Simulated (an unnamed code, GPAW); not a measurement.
# TeWSe (model structure): converging an optical spectrum

Aim: the cheapest settings that give the static response of TeWSe (model structure) within 1 % of the best run. The cell is first relaxed with the unnamed code.

Calculated with GPAW 26.7.0; DFT, PBE, plane-wave PAW (GPAW data sets), scalar-relativistic, RPA, optical limit.

**1. Starting point**

The cell holds 3 atoms: 1 W, 1 Te and 1 Se. Its edges and angles: a = 3.429 Å, b = 3.429 Å, c = 30.708 Å, α = 90.0°, β = 90.0°, γ = 120.0°. The Te of the upper face replaced by Se in a single layer of Te2W. Vacuum lies along c. The height across the vacuum is the one that the program set for its solve, not the one typed.

**2. Relaxation**

Spectra hang on bond lengths, so the cell is first brought to its minimum.

File input.yaml:

```yaml
crystal:
  lattice:
    - [3.4289019093, 2.9e-09, 0.0]
    - [-1.7144509572, 2.9695161591, 0.0]
    - [0.0, 0.0, 19.58657358]
  atoms:
    - { symbol: W, position: [0.6666666667, 0.3333333333, 0.5] }
    - { symbol: Te, position: [0.0, 0.0, 0.41182941] }
    - { symbol: Se, position: [0.0, 0.0, 0.58817059] }
  periodic: [true, true, false]
kpoints:
  mp_grid: { grid: [8, 8, 1] }
scf:
  occupations: { method: fermi_dirac, width: 0.05 }
hamiltonian:
  xc: pbe
output:
  forces: true
  stress: true
relax:
  f_tol: 0.02
  max_steps: 50
  cell: {}
```

The run is started by

```sh
$ dft run input.yaml --threads 1 --pin off --max-ram 5120MiB --backend cpu --events-out ev --progress --plain --runs-dir out
```

Numbers of over 12 decimals in the logs are rounded to 6 here.

What it wrote:

```text
[...]
cell:  # Å, volume = 314.2128 Å³
    - [3.437336, 2.9294312790382423e-9, 0]
    - [-1.718668, 2.976820, 0]
    - [0, 0, 30.707839]
  atoms:
    - { symbol: W, position: [0.666667, 0.333333, 0.321620] }
    - { symbol: Te, position: [1.2335811382928863e-17, 2.0559685648985348e-18, 0.260640] }
    - { symbol: Se, position: [1.2335811382928863e-17, 2.0559685648985348e-18, 0.374495] }
[key lines of the parts left out:]
SCF converged after 8 iterations
Free energy (F): -22834.706123 eV
Fermi energy:    -4.243200 eV
P = ½ c Tr σ = -0.0026 N/m
```

Elapsed: 42 s, on 1 thread of Arm Neoverse V2, shared host; peak memory 0.49 GiB.

The relaxation ends with a largest force component of 3.8e-4 eV/Å.

**3. Ground state**

First the ground state: is it a metal or has it a gap?

The cell differs from the one that the last finished run ended in (c 30.708 → 19.587 Å).

File gs.py:

```python
from ase import Atoms
from ase.dft.bandgap import bandgap
from gpaw import GPAW, PW, FermiDirac

atoms = Atoms(['W', 'Te', 'Se'],
              cell=[[3.437336231994, 0.000000002893, 0.000000000000],
                    [-1.718668118503, 2.976820496809, 0.000000000000],
                    [0.000000000000, 0.000000000000, 19.586573580000]],
              scaled_positions=[[0.666666666667, 0.333333333333, 0.506353324100],
                                [0.000000000000, 0.000000000000, 0.410749161900],
                                [0.000000000000, 0.000000000000, 0.589250838100]],
              pbc=[True, True, False])
atoms.calc = GPAW(mode=PW(500), xc='PBE', kpts={'size': (8, 8, 1), 'gamma': True},
                  occupations=FermiDirac(0.05), maxiter=150, txt='gs.txt')
print('energy (eV)', atoms.get_potential_energy())
print('Fermi level (eV)', atoms.calc.get_fermi_level())
print('valence electrons', atoms.calc.get_number_of_electrons())
print('gap (eV)', bandgap(atoms.calc, output=None)[0])
print('direct gap (eV)', bandgap(atoms.calc, direct=True, output=None)[0])
atoms.calc.write('gs.gpw')
```

The run is started by

```sh
$ OMP_NUM_THREADS=1 python gs.py
```

What it wrote:

```text
__  _  _
 | _ |_)|_||  |
 |__||  | ||/\| - 26.7.0

Versions:
  Python: 3.12.14
  ASE:    3.29.0
  Numpy:  2.5.5
  Scipy:  1.18.1
  Libxc:  7.0.0

Input parameters:
  mode=PW(ecut=500.0),
  kpts=MonkhorstPack(size=(8, 8, 1), gamma=True),
  maxiter=150,
  occupations=Occupations(name='fermi-dirac', width=0.05, fixmagmom=False),
  xc=XC(name='PBE')

Diagonalizing LCAO Hamiltonian
Converting LCAO to pw mode

       Se

[...]
|          6 |        -6.208 |     2.000 |
[...]
|         18 |         4.257 |     0.000 |
|         19 |         4.523 |     0.000 |

Gap: 1.649 eV
Transition (v -> c):
  (s=0, k=6, n=12, [0.38, 0.38, 0.00]) -> (s=0, k=6, n=13, [0.38, 0.38, 0.00])
No difference between direct/indirect transitions
vacuum-level: 4.501  # V

--- standard output ---
energy (eV) -19.150813
Fermi level (eV) 0.250183
valence electrons 26.0
gap (eV) 1.649099
direct gap (eV) 1.649099
[key lines of the parts left out:]
Converged in 15 steps
Free energy:     -19.150813
dipole moment: (-10.651603, -25.360914, -0.055643)  # |e|*Ang
```

There is a gap, 1.65 eV on this mesh (points off the mesh can give less), so no carriers' term is needed.

**4. Bands for the response**

The response needs many more empty bands than the density does.

File nscf.py:

```python
from ase.dft.bandgap import bandgap
from gpaw import GPAW, FermiDirac

calc = GPAW('gs.gpw').fixed_density(kpts={'size': (19, 19, 1), 'gamma': True}, nbands=62, convergence={'bands': 56},
                                    occupations=FermiDirac(0.001), txt='nscf.txt')
print('gap (eV)', bandgap(calc, output=None)[0])
print('direct gap (eV)', bandgap(calc, direct=True, output=None)[0])
print('top band over the Fermi level (eV)', min(calc.get_eigenvalues(kpt=k)[55] for k in range(len(calc.get_ibz_k_points()))) - calc.get_fermi_level())
calc.write('full.gpw', mode='all')
```

The run is started by

```sh
$ OMP_NUM_THREADS=1 python nscf.py
```

What it wrote:

```text
Diagonalizing LCAO Hamiltonian
Converting LCAO to pw mode
convergence criteria:
- Maximum integral of absolute [eigenst]ate change: 4e-08 eV^2 / valence electron
maximum number of iterations: 150

SCF iterations
|iter     |      energy | eigst |  dens |
|iter:   1||             | +3.60 |       |
|iter:   2||             | +2.22 |       |
|iter:   3||             | +1.19 |       |
[...]
|iter:  13||             | -6.81 |       |
|iter:  14||             | -7.33 |       |
|iter:  15||             | -7.72c|       |
SCF steps: 15
  __  _  _
 | _ |_)|_||  |
 |__||  | ||/\| - 26.7.0

Versions:
  Python: 3.12.14
  ASE:    3.29.0
  Numpy:  2.5.5
  Scipy:  1.18.1
  Libxc:  7.0.0

Input parameters:
  mode=PW(ecut=500.0),
  convergence={'bands': 56},
  gpts=array([ 18,  18, 105]),
  kpts=MonkhorstPack(size=(19, 19, 1), gamma=True),
  maxiter=150,
  nbands=62,
  occupations=Occupations(name='fermi-dirac', width=0.001, fixmagmom=False),
  parallel={},
  xc=XC(name='PBE')

--- standard output ---
gap (eV) 1.419909
direct gap (eV) 1.419909
top band over the Fermi level (eV) 19.419827
```

**5. Dielectric function, RPA**

Transitions between filled and empty bands, summed over the zone, give the optical response, so mesh, band count and broadening shape it.

The induced potential is part of this response.

File df.py:

```python
from gpaw.response.df import DielectricFunction

df = DielectricFunction('full.gpw', frequencies={'type': 'nonlinear', 'domega0': 0.03, 'omega2': 8},
                        ecut=60,
                        eta=0.15,
                        nbands=56,
                        truncation='2D',
                        txt='df.txt')
for direction in ['x']:
    df.get_polarizability(xc='RPA', direction=direction, filename=f'df_{direction}.csv')
```

The run is started by

```sh
$ OMP_NUM_THREADS=1 python df.py
```

What it wrote:

```text
Using integrator: PointIntegrator
NonLinearFrequencyDescriptor(from 0.000 to 96.040 eV, 537 points)
Nonperiodic BCs:  [False False  True]
Using integrator: PointIntegrator
NonLinearFrequencyDescriptor(from 0.000 to 96.040 eV, 537 points)
Nonperiodic BCs:  [False False  True]

Calculating chi0 body with:
    Ground state adapter containing:
    Number of spins: 1
    Number of kpoints: 361
    Number of irreducible kpoints: 40
    Number of completely occupied states: 13
    Number of partially occupied states: 13

    Linear response parametrization:
    q_c: [0.0, 0.0, 0.0]
[...]
Calculating chi0 optical extensions with:
    Ground state adapter containing:
    Number of spins: 1
    Number of kpoints: 361
    Number of irreducible kpoints: 40
    Number of completely occupied states: 13
    Number of partially occupied states: 13

    Linear response parametrization:
    Number of frequency points: 537
    Planewave cutoff: 60.0
    Number of bands: 56
    Number of planewaves: 205
    Broadening (eta): 0.15
Integrating chi0 head and wings.

Symmetries of q_c:
    Direct symmetries (Uq -> q): 6
    Indirect symmetries (TUq -> q): 6
In total 12 allowed symmetries.

40 groups of equivalent kpoints. 88.919668% reduction.

Integral kind: spectral function wings
```

Values under the direct gap are tails of Lorentzian lines. Table of absorbance of the free sheet, E ∥ x by photon energy; read off at these points:

```tsv
photon energy (eV)	absorbance of the free sheet, E ∥ x (%)
0.0	0
0.5	0.0500
1.0	0.321
1.5	2.53
2.0	6.30
2.5	11.4
3.0	16.3
3.5	18.5
4.0	16.5
4.5	15.7
5.0	14.1
5.5	13.7
6.0	15.0
6.5	9.63
7.0	9.88
7.5	9.09
8.0	9.87
8.5	10.5
9.0	12.0
9.5	11.7
10.0	10.7
10.5	10.5
11.0	8.75
11.5	8.54
12.0	7.47
12.5	6.62
13.0	6.73
13.5	5.98
14.0	5.30
14.5	5.26
```

The most distinct maxima of the absorbance of the free sheet, E ∥ x lie at 3.51 and 9.02 eV, the highest at 3.51 eV. 

**6. K-mesh of the sum at mesh points**

A plain sum over mesh points converges slowly, because sharp features of the joint density of states are sampled at few places.

df.py is that of step 5.

Each run of this series follows a band step on its own mesh, and only the first axis is run.

```tsv
k-mesh of the sum at mesh points	static polarisability along x (Å)	against the last (%)	curve against the last (%)
8×8×1	7.742	+0.47	9.1
10×10×1	7.664	-0.54	7.9
13×13×1	7.697	-0.11	3.9
19×19×1	7.706	+0.00	0.0
```

The curve's departure is the area between Im ε of a run and of the last, over the area under the last, as far as both reach.

The absorbance of the free sheet has structure finer than the step of the table below, so its rows give means over 0.5 eV, whole bins alone (the curve runs from 0 to 15.0 eV). Peaks (eV: height): 8×8×1 3.14: 18.2, 4.20: 18.3, 5.66: 16.0, 9.09: 12.5, 10.38: 11.8; 13×13×1 3.64: 19.6, 4.75: 16.9, 6.07: 15.4, 9.09: 12.0; 19×19×1 3.51: 18.6, 9.02: 12.0.

The runs together. The absorbance of the free sheet by photon energy; means over each step:

```tsv
photon energy (eV)	8×8×1 (%)	13×13×1 (%)	19×19×1 (%)
0.5	0.0560	0.0564	0.0572
1.0	0.334	0.364	0.387
1.5	2.93	2.48	2.41
2.0	6.31	6.41	6.52
2.5	11.0	11.3	11.4
3.0	16.7	16.1	15.9
3.5	16.6	17.9	17.7
4.0	17.3	16.2	16.4
4.5	15.6	15.3	15.4
5.0	13.5	14.3	14.2
5.5	14.3	13.6	13.8
6.0	14.0	14.6	14.4
6.5	10.7	9.69	10.1
7.0	9.39	10.2	9.90
7.5	9.93	9.19	9.32
8.0	8.92	9.79	9.82
8.5	11.0	10.7	10.6
9.0	11.9	11.6	11.6
9.5	10.9	11.3	11.4
10.0	9.85	10.7	10.7
10.5	11.1	10.2	10.2
11.0	9.04	8.55	8.67
11.5	8.88	8.73	8.46
12.0	7.46	7.56	7.43
12.5	6.39	6.27	6.60
13.0	6.07	6.62	6.66
13.5	5.82	6.15	6.01
14.0	5.26	5.36	5.34
14.5	5.36	5.23	5.23
```

Even the cheapest run, 8×8×1, lies within 1 % of the last. The whole curve is within 5 % from 13×13×1 on.

**7. Number of bands**

Each empty band adds transitions at higher energy and a little to the static response.

df.py: that of step 6 with these lines changed.

```diff
@@ -5,3 +5,3 @@
                         eta=0.15,
-                        nbands=56,
+                        nbands=16,
                         truncation='2D',
```

The other runs of the series differ from it in this setting alone.

```tsv
number of bands	static polarisability along x (Å)	against the last (%)	main peak (eV)
16 bands	6.366	-17.39	3.51
19 bands	7.067	-8.29	3.51
26 bands	7.551	-2.01	3.51
39 bands	7.675	-0.40	3.51
56 bands	7.706	+0.00	3.51
```

The runs together. The absorbance of the free sheet by photon energy; read off at these points:

```tsv
photon energy (eV)	16 bands (%)	26 bands (%)	56 bands (%)
0.00	0	0	0
0.20	0.00689	0.00721	0.00729
0.40	0.0289	0.0303	0.0306
0.60	0.0719	0.0752	0.0761
0.80	0.150	0.157	0.159
1.00	0.304	0.317	0.321
1.20	0.695	0.726	0.737
1.40	1.89	1.97	2.01
1.60	2.74	2.86	2.90
1.80	3.84	3.99	4.06
2.00	6.00	6.20	6.30
2.20	9.02	9.25	9.35
2.40	10.7	10.8	10.9
2.60	11.8	11.7	11.8
2.80	13.7	13.7	13.8
3.00	16.4	16.3	16.3
3.20	17.4	17.2	17.2
3.40	17.7	17.5	17.5
3.51	18.7	18.6	18.6
3.60	17.9	18.0	18.0
3.80	17.6	17.9	18.0
4.00	15.9	16.5	16.5
4.20	13.5	14.6	14.6
4.40	13.1	15.3	15.4
4.60	12.8	15.7	15.7
4.80	12.3	15.5	15.5
5.00	10.8	14.1	14.1
5.20	9.87	13.1	13.1
5.40	9.15	13.1	13.1
5.60	9.99	14.4	14.4
```

From 39 bands on, the result stays within 1 % of the last run.

**8. Local-field cutoff**

This series holds local fields. The dielectric matrix grows with this cutoff, and its cost grows faster.

df.py: that of step 7 with these lines changed.

```diff
@@ -3,5 +3,5 @@
 df = DielectricFunction('full.gpw', frequencies={'type': 'nonlinear', 'domega0': 0.03, 'omega2': 8},
-                        ecut=60,
+                        ecut=10,
                         eta=0.15,
-                        nbands=16,
+                        nbands=56,
                         truncation='2D',
```

The other runs of the series differ from it in this setting alone.

```tsv
local-field cutoff	static polarisability along x (Å)	against the last (%)	main peak (eV)	curve against the last (%)
10 eV	8.193	+9.61	3.83	9.1
20 eV	8.081	+8.10	3.52	5.8
40 eV	7.754	+3.73	3.52	3.4
60 eV	7.706	+3.09	3.51	2.6
100 eV	7.475	+0.00	3.52	0.0
```

The runs together. Absorbance of the free sheet against photon energy; read off at these points:

```tsv
photon energy (eV)	10 eV (%)	40 eV (%)	100 eV (%)
0.00	0	0	0
0.50	0.0568	0.0510	0.0474
1.00	0.378	0.330	0.304
1.50	3.07	2.61	2.39
2.00	7.87	6.55	5.80
2.50	10.8	11.3	11.3
3.00	16.3	16.4	15.5
3.50	18.2	18.3	18.2
3.85	18.3	18.1	17.8
4.00	16.6	16.5	16.4
4.50	16.9	16.0	15.4
4.65	17.0	16.0	15.4
5.00	15.1	14.3	13.9
5.50	15.5	13.9	13.4
5.66	16.5	15.0	14.4
6.00	15.7	15.2	15.0
6.50	9.58	9.52	9.79
7.00	10.3	9.87	9.97
7.50	9.32	9.04	9.21
8.00	10.6	9.88	9.90
8.50	11.4	10.4	10.6
9.00	13.3	11.9	12.1
9.50	12.8	11.6	11.8
10.00	11.8	10.7	10.8
10.50	11.6	10.4	10.6
11.00	9.53	8.62	8.87
11.50	9.43	8.43	8.66
12.00	7.91	7.32	7.59
12.50	7.25	6.51	6.73
13.00	7.47	6.66	6.80
13.50	6.36	5.93	6.09
14.00	5.75	5.29	5.38
14.50	5.72	5.25	5.35
```

The last two runs still differ by 3.1 %, so the local-field cutoff isn't converged to 1 % within this series. The whole curve is within 5 % from 40 eV on.

**9. Results**

```json
{"k-mesh of the sum at mesh points": "8×8×1 (7.742 Å)", "number of bands": "39 bands (7.675 Å)", "local-field cutoff": "not converged (7.475 Å)"}
```

What this shows: Settings that hold the static response within 1 %: number of bands: 39 bands; k-mesh of the sum at mesh points: 8×8×1. Not converged here: local-field cutoff. The static response is most sensitive to the number of bands, where the cheapest run is off by 17.4 %. For the whole curve within 5 %: k-mesh of the sum at mesh points: 13×13×1; local-field cutoff: 40 eV. Converging each setting alone doesn't prove that they hold together. Convergence concerns the numerics only. Excitons and phonon-assisted transitions are missing; PBE gaps are as a rule too small, which pulls the onset down and the polarisability up. Spin-orbit coupling is left out although heavy atoms are present. The sum runs over mesh points, so small or evenly spaced maxima can still be ripples of the mesh. GPAW gives the polarisability directly, with the Coulomb interaction cut off across the sheet. The mesh misses the corner K of the hexagonal zone, so gaps read from it can be too wide where band edges lie there. In this version of GPAW the matrix elements of the optical limit are incomplete, which can lower ε − 1 by up to a tenth where first-row anions or d states rule, and shift it by more in d metals. Besides steps told in other documents, this task had 1 step that the program refused or didn't finish; those not told in a step above aren't shown.

[Machine, clock and banner lines and Python warnings are left out of the logs.]

[Logs are printed without paths, hosts, clocks, repeated set-up lines and the standing remarks that a program may print on its own settings, such as how far it seeks lower states.]

[Hosts, paths, dates, database ids (printed as entryN), source tags and the programs' standing remarks are cut or masked in the printed files.]
